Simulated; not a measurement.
# The vacancy V_F in NaF (Fm-3m) at charge 0, part 2 of 2

One charge state (0) of a vacancy in NaF (Fm-3m), run in a cell of 54 host atoms with 1 F taken out.

Plane-wave PAW DFT, PBEsol, HSE06 and PBE0 form with 0.526 exact exchange; relaxation and single points of a defect supercell.

So far: The starting structure; Relaxing the atoms, PBEsol; Relaxing the atoms, HSE06.

**4. Levels and charges at this geometry**

Level of this step: plane-wave PAW DFT, HSE06; single point of a supercell.

This run also reports how far each state near the gap is spread, and the spin density at the nuclei.

q0_M1.hyb/input.yaml

```yaml
crystal:
  checkpoint: "../q0_M1.hrelax.run"
  host: checkpoint
basis:
  ecutwfc: 420
  xc_grid: 2
hamiltonian:
  xc: hse06
kpoints:
  mp_grid: { grid: [1, 1, 1] }
magnetization:
  spin_polarized: true
  initial_magnetization: 1
  spin_locking: { lock_magnetization: hard }
scf:
  occupations: { method: fixed }
  max_iter: 60
output:
  forces: true
  charged_corrections:
    epsilon: 1.9
    static_epsilon: 5.29
    defect_position: [0.5, 0.5, 0.5]
  eigenvalues: true
  eigenstates: { localisation: true }
  efg: {}
checkpoint:
  read: "../q0_M1.hrelax.run"
  write: "../q0_M1.hyb.run"
  compress: false
  write_wavefunctions: false
  write_every: 100000
```

The run is started by

```bash
> dft run input.yaml --threads 32 --pin off --max-ram 84787MiB --backend cuda --events-out ev --progress --plain --runs-dir out --max-vram 78GiB
```

Numbers of over 12 decimals in the logs are rounded to 6 here.

The program printed:

```text
[...]
GPU FFT provider: cuFFT
GPU libraries: cuBLAS 13.8.1, cuFFT 12.4.0, cuSOLVER 12.3.2
[...]
Crystal: 53 atoms, lattice volume = 668.870 Å³
Basis set: ecut = 420 eV, 13107 PW (Γ), exchange–correlation on 144×144×144 points (8 copies of the dense FFT grid, shifted against one another)
Bands: 266, of which v1, the nominal top of the filled ones, is band 213 counted from 1 (212 counted from 0)
Symmetry: 1 space group operations
[...]
k-points: 1
[...]
Stability of the state it starts from, as read at its close in the collinear treatment: not read, because the functional holds exact exchange (a hybrid, or Hartree-Fock), whose exchange loop this test does not read (fock_operator); its run was given moments
[...]
GPU buffer pool allocated for 373248 grid points (all kernels)
[...]
Frozen-core exchange: fock
[...]
SCF 2 converged in 3 iterations: F = -61218.829128 eV  dr2 = 6.50e-11
[...]
Magnetization: 1.0000 μB (213.0000 up, 212.0000 down)
Absolute magnetization: 1.0115 μB (∫|ρ↑−ρ↓|, with the PAW one-centre terms)
[...]
Per-site moments (μB) at R_I (Å): [(0.000365011, 0.948442), (0.00028442, 0.953198), (0.000709282, 0.952470), [... 6 left out ...]
Free energy (F): -61218.829128 eV
[...]
Internal energy: -61218.829128 eV  (E = F + TS)
E sigma→0 (E₀):  -61218.829128 eV
Fermi energy:    5.587114 (↑ 5.587114, ↓ -0.752031) eV
[...]
--- Forces (eV/Å), atoms counted from 1 ---
  atom   1  Na    -0.00158076     0.00048570    -0.00132923
  atom   2  F     -0.00155531     0.00027484     0.00188091
  [... 4 atoms left out ...]
  [... 47 more lines of this table ...]
  max |Σ_I F_I| component: 8.06e-4 eV/Å
--- PAW observables at the nuclei: V_zz in 10²¹ V/m², potentials from the cell's mean, atoms counted from 1 ---
  [...]
--- Band table (eV) ---
[...]
```

Elapsed: 6.2 s, on 1 × NVIDIA GB200 with 32 threads of Arm Neoverse V2, shared host; peak memory 1.7 GiB; 66 s of CPU time.

States next to the filling edge at the first k-point, on the run's own zero (eigenstates.tsv). The participation number counts the atoms that a state is spread over, of 53; bands count from 0.

| spin | band | energy (eV) | occupation | participation | largest share on | share |
| --- | --- | --- | --- | --- | --- | --- |
| down | 206 | -0.916 | 1.00 | 15.2 | F10 | 0.09 |
| down | 207 | -0.916 | 1.00 | 15.0 | F22 | 0.09 |
| down | 208 | -0.916 | 1.00 | 15.1 | F24 | 0.09 |
| down | 209 | -0.752 | 1.00 | 26.5 | F35 | 0.05 |
| down | 210 | -0.752 | 1.00 | 26.6 | F20 | 0.05 |
| down | 211 | -0.752 | 1.00 | 26.5 | F47 | 0.05 |
| down | 212 | 7.039 | 0.00 | 19.9 | Na50 | 0.09 |
| down | 213 | 8.769 | 0.00 | 34.7 | Na50 | 0.06 |
| down | 214 | 10.343 | 0.00 | 23.8 | Na32 | 0.10 |
| down | 215 | 10.343 | 0.00 | 22.0 | Na34 | 0.11 |
| down | 216 | 10.343 | 0.00 | 22.2 | Na28 | 0.11 |
| up | 207 | -0.925 | 1.00 | 15.6 | F22 | 0.10 |
| up | 208 | -0.925 | 1.00 | 15.6 | F24 | 0.10 |
| up | 209 | -0.758 | 1.00 | 26.3 | F47 | 0.05 |
| up | 210 | -0.758 | 1.00 | 26.4 | F2 | 0.05 |
| up | 211 | -0.758 | 1.00 | 26.3 | F35 | 0.05 |
| up | 212 | 5.587 | 1.00 | 10.4 | Na50 | 0.13 |
| up | 213 | 8.339 | 0.00 | 50.4 | Na1 | 0.03 |
| up | 214 | 10.084 | 0.00 | 16.7 | Na34 | 0.14 |
| up | 215 | 10.084 | 0.00 | 17.1 | Na32 | 0.14 |
| up | 216 | 10.085 | 0.00 | 16.7 | Na28 | 0.14 |
| up | 217 | 10.715 | 0.00 | 29.6 | F24 | 0.06 |

Under HSE06 at the zone centre alone, the highest filled state is spin up, spread over 10 of 53 atoms, and the lowest empty one, 1.45 eV above it, is spin down, spread over 20 of 53 atoms.

The largest moments in the atoms' spheres: Na50 0.01, Na32 0.01, Na34 0.01, Na28 0.01, Na44 0.01, Na46 0.01 μB.

Contact couplings A = (2/3) μ0 ge μB gN μN ρs / (2S h), for each element's most abundant magnetic isotope:

| atom | isotope | distance from the centre (Å) | contact spin density (e/Å³) | A (MHz) |
| --- | --- | --- | --- | --- |
| F31 | 19F | 3.28 | 0.244 | 152.1 |
| F33 | 19F | 3.28 | 0.244 | 152.1 |
| F43 | 19F | 3.28 | 0.244 | 152.0 |
| F24 | 19F | 3.28 | 0.244 | 151.9 |
| F10 | 19F | 3.28 | 0.244 | 151.9 |
| F39 | 19F | 3.28 | 0.244 | 151.9 |
| F16 | 19F | 3.28 | 0.244 | 151.9 |
| F12 | 19F | 3.28 | 0.244 | 151.9 |
| F45 | 19F | 3.28 | 0.244 | 151.9 |
| F26 | 19F | 3.28 | 0.244 | 151.8 |

**5. Single point**

The energy is taken again at one point at (¼, ¼, ¼), on the same structure.

The sampling is now one point at (¼, ¼, ¼).

q0_M1.hybq/input.yaml, as its differences from q0_M1.hyb/input.yaml of step 4:

```diff
@@ -9,3 +9,3 @@
 kpoints:
-  mp_grid: { grid: [1, 1, 1] }
+  mp_grid: { grid: [1, 1, 1], shift: [0.25, 0.25, 0.25] }
 magnetization:
@@ -24,7 +24,5 @@
   eigenvalues: true
-  eigenstates: { localisation: true }
-  efg: {}
 checkpoint:
   read: "../q0_M1.hrelax.run"
-  write: "../q0_M1.hyb.run"
+  write: "../q0_M1.hybq.run"
   compress: false
```

The program printed:

```text
[...]
Warning: kpoints.mp_grid.shift: disabling space-group detection — at a shift other than 0 and half a step a hybrid functional's run that is held to the crystal's symmetry can end above its lowest state, and by default nothing tells of it, so the full k-mesh [...]
[...]
GPU FFT provider: cuFFT
GPU libraries: cuBLAS 13.8.1, cuFFT 12.4.0, cuSOLVER 12.3.2
[...]
Crystal: 53 atoms, lattice volume = 668.870 Å³
Basis set: ecut = 420 eV, 13107 PW (Γ), exchange–correlation on 144×144×144 points (8 copies of the dense FFT grid, shifted against one another)
Bands: 266, of which v1, the nominal top of the filled ones, is band 213 counted from 1 (212 counted from 0)
Symmetry: 1 space group operations
k-points: 1
[...]
GPU buffer pool allocated for 373248 grid points (all kernels)
[...]
Frozen-core exchange: fock
[...]
SCF iter   8: F=-61218.823743 eV  HF=-61218.823743 eV  |Δ(HF+E_count)|=  4.37e-11  Δρ=1.34e-7 (↑1.34e-7 ↓8.75e-8)  dr2=1.23e-10  dr2_m=1.07e-11  M=1.000 μB ∫|m|=1.009 μB sched 1.00e-12)  Hψ=1194
SCF 2 converged in 8 iterations: F = -61218.823743 eV  dr2 = 1.23e-10
[...]
Magnetization: 1.0000 μB (213.0000 up, 212.0000 down)
Absolute magnetization: 1.0095 μB (∫|ρ↑−ρ↓|, with the PAW one-centre terms)
[...]
Per-site moments (μB) at R_I (Å): [(0.000217215, 0.948442), (0.000247536, 0.953198), (0.000591942, 0.952470), [... 6 left out ...]
Free energy (F): -61218.823743 eV
[...]
Internal energy: -61218.823743 eV  (E = F + TS)
E sigma→0 (E₀):  -61218.823743 eV
Fermi energy:    5.675217 (↑ 5.675217, ↓ -0.774997) eV
[...]
--- Forces (eV/Å), atoms counted from 1 ---
  atom   1  Na    -0.00158143     0.00048709    -0.00132872
  atom   2  F     -0.00127333     0.00056624     0.00218077
  [... 4 atoms left out ...]
  [... 47 more lines of this table ...]
  max |Σ_I F_I| component: 8.14e-4 eV/Å
--- Band table (eV) ---
[...]
```

Elapsed: 7.3 s, on 1 × NVIDIA GB200 with 32 threads; peak memory 1.8 GiB; 19 s of CPU time.

Under HSE06 at one point at (¼, ¼, ¼) the largest force component on this structure is 0.04 eV/Å. Filled and empty levels lie 1.56 eV apart.

The largest moments in the atoms' spheres: Na50 0.01, Na32 0.01, Na34 0.01, Na28 0.01, Na44 0.01, Na46 0.01 μB.

**6. Single point, PBE0 form with 0.526 exact exchange**

PBE0 form with 0.526 exact exchange on the same structure is run to see how far the result rests on the functional; the sampling changes too, to the zone centre alone, so differences hold both changes.

The sampling is now the zone centre alone.

q0_M1.hyb2/input.yaml, as its differences from q0_M1.hybq/input.yaml of step 5:

```diff
@@ -7,5 +7,5 @@
 hamiltonian:
-  xc: hse06
+  xc: { preset: pbe0, exx: 0.526 }
 kpoints:
-  mp_grid: { grid: [1, 1, 1], shift: [0.25, 0.25, 0.25] }
+  mp_grid: { grid: [1, 1, 1] }
 magnetization:
@@ -26,3 +26,3 @@
   read: "../q0_M1.hrelax.run"
-  write: "../q0_M1.hybq.run"
+  write: "../q0_M1.hyb2.run"
   compress: false
```

The program printed:

```text
[...]
Warning: checkpoint.read: hamiltonian.xc differs: saved hse06, current {"exchange":"pbe","correlation":"pbe","exx":{"coeff":0.526,"omega":null}}; the SCF iterates under this deck's functional from the saved state
Warning: checkpoint.read: where the exact-exchange loop starts from the saved orbitals it accepts no state on its first cycle, because this run solves another Hamiltonian than the state is shown to have been converged in: a small first step does not show that [...]
[...]
GPU FFT provider: cuFFT
GPU libraries: cuBLAS 13.8.1, cuFFT 12.4.0, cuSOLVER 12.3.2
[...]
Crystal: 53 atoms, lattice volume = 668.870 Å³
Basis set: ecut = 420 eV, 13107 PW (Γ), exchange–correlation on 144×144×144 points (8 copies of the dense FFT grid, shifted against one another)
Bands: 266, of which v1, the nominal top of the filled ones, is band 213 counted from 1 (212 counted from 0)
Symmetry: 1 space group operations
[...]
SCF 2 converged in 7 iterations: F = -61235.872223 eV  dr2 = 5.86e-11
[...]
SCF 3 converged in 5 iterations: F = -61235.872225 eV  dr2 = 4.66e-11
[...]
Magnetization: 1.0000 μB (213.0000 up, 212.0000 down)
Absolute magnetization: 1.0143 μB (∫|ρ↑−ρ↓|, with the PAW one-centre terms)
[...]
Per-site moments (μB) at R_I (Å): [(0.0001642, 0.948442), (9.354206704149293e-5, 0.953198), (0.000402778, 0.952470), [... 6 left out ...]
Free energy (F): -61235.872225 eV
[...]
Internal energy: -61235.872225 eV  (E = F + TS)
E sigma→0 (E₀):  -61235.872225 eV
Fermi energy:    4.337258 (↑ 4.337258, ↓ -3.568353) eV
[...]
--- Forces (eV/Å), atoms counted from 1 ---
  atom   1  Na    -0.00144057     0.00048543    -0.00120626
  atom   2  F     -0.00219506    -0.00060104     0.00083666
  [... 4 atoms left out ...]
  [... 47 more lines of this table ...]
  max |Σ_I F_I| component: 1.29e-4 eV/Å
--- Band table (eV) ---
[...]
```

Elapsed: 5.9 s, on 1 × NVIDIA GB200 with 32 threads; peak memory 1.6 GiB.

Under PBE0 form with 0.526 exact exchange at the zone centre alone the largest force component on this structure is 0.04 eV/Å. Filled and empty levels lie 3.94 eV apart, against 1.45 eV under HSE06 at the same k-points.

The largest moments in the atoms' spheres: Na50 0.01, Na32 0.01, Na28 0.01, Na34 0.01, Na44 0.01, Na46 0.01 μB.

From the caveats of place-levels on the PBE0 form with 0.526 exact exchange run of this state at the zone centre alone, each cut to its opening words:

- charge 0 (1 μB): its only k-point is the zone centre, where a defect's energies can be off by tenths of an eV or more
- charge 0 (1 μB): its alignment with the host at atomic sites is doubtful: the cell is too small to show whether the defect's potential has decayed: take a larger one
- charge 0 (1 μB): flagged: stability check not made

**7. What came out**

| Item | Value |
| --- | --- |
| charge | 0 |
| total moment | 1.00 μB, locked in the input |
| energy gained in the first finished relaxation of this state as set up | 0.29 eV, from the randomly displaced start |
| largest displacement from the ideal sites (HSE06) | 0.07 Å, counted against the far atoms |
| atoms nearest to the centre (HSE06) | Na 2.38, Na 2.38, Na 2.38, Na 2.38, Na 2.39, Na 2.39 Å |
| highest filled state at the first k-point | spin up, spread over 10 of 53 atoms |
| lowest empty state at the first k-point | 1.45 eV above it, spin down, spread over 20 of 53 atoms |
| largest moment in an atom's sphere | 0.01 μB on Na50, 2.4 Å from the centre; 5 others come within a tenth of that |
| largest contact hyperfine coupling | 152 MHz (19F, F31) |
| largest moment in an atom's sphere | 0.01 μB on Na50, 2.4 Å from the centre; 5 others come within a tenth of that |
| largest moment in an atom's sphere | 0.01 μB on Na50, 2.4 Å from the centre; 5 others come within a tenth of that |

**Reading.** At charge 0 the cell relaxes by 0.29 eV from its start (a figure that depends in part on that start) in its first finished relaxation; after the last one (HSE06) atoms stand up to 0.07 Å from the ideal sites; at the first k-point the highest filled state is spread over 10 of 53 atoms and the lowest empty one lies 1.45 eV above it. place-levels (PBE0 form with 0.526 exact exchange) holds charge 0 at 1 μB, and puts (+1/0) at 9.18 eV and (0/−1) at 10.93 eV above the valence top, with a gap of 12.63 eV. The energy fell by 0.292 eV from the randomly displaced start; against the sites as typed, Na46 ends farthest off, by 0.08 Å, once the mean shift is taken out. Keep in mind: sampling at the zone centre alone can move energies of charged and open-shell states by tenths of an eV or more in cells of this size; the structures are those of HSE06.

[Logs are printed without paths, hosts, clocks, repeated set-up lines and the standing remarks that a program may print on its own settings, such as how far it seeks lower states.]

[Hosts, paths, dates, database ids (printed as entryN), source tags and the programs' standing remarks are cut or masked in the printed files.]

[A defect's name tells the site on which it was built; relaxed atoms can leave that site.]

[For some hosts the program warned that the k-mesh of the response run may be too coarse for force constants and the static dielectric constant; such warnings are not shown here.]
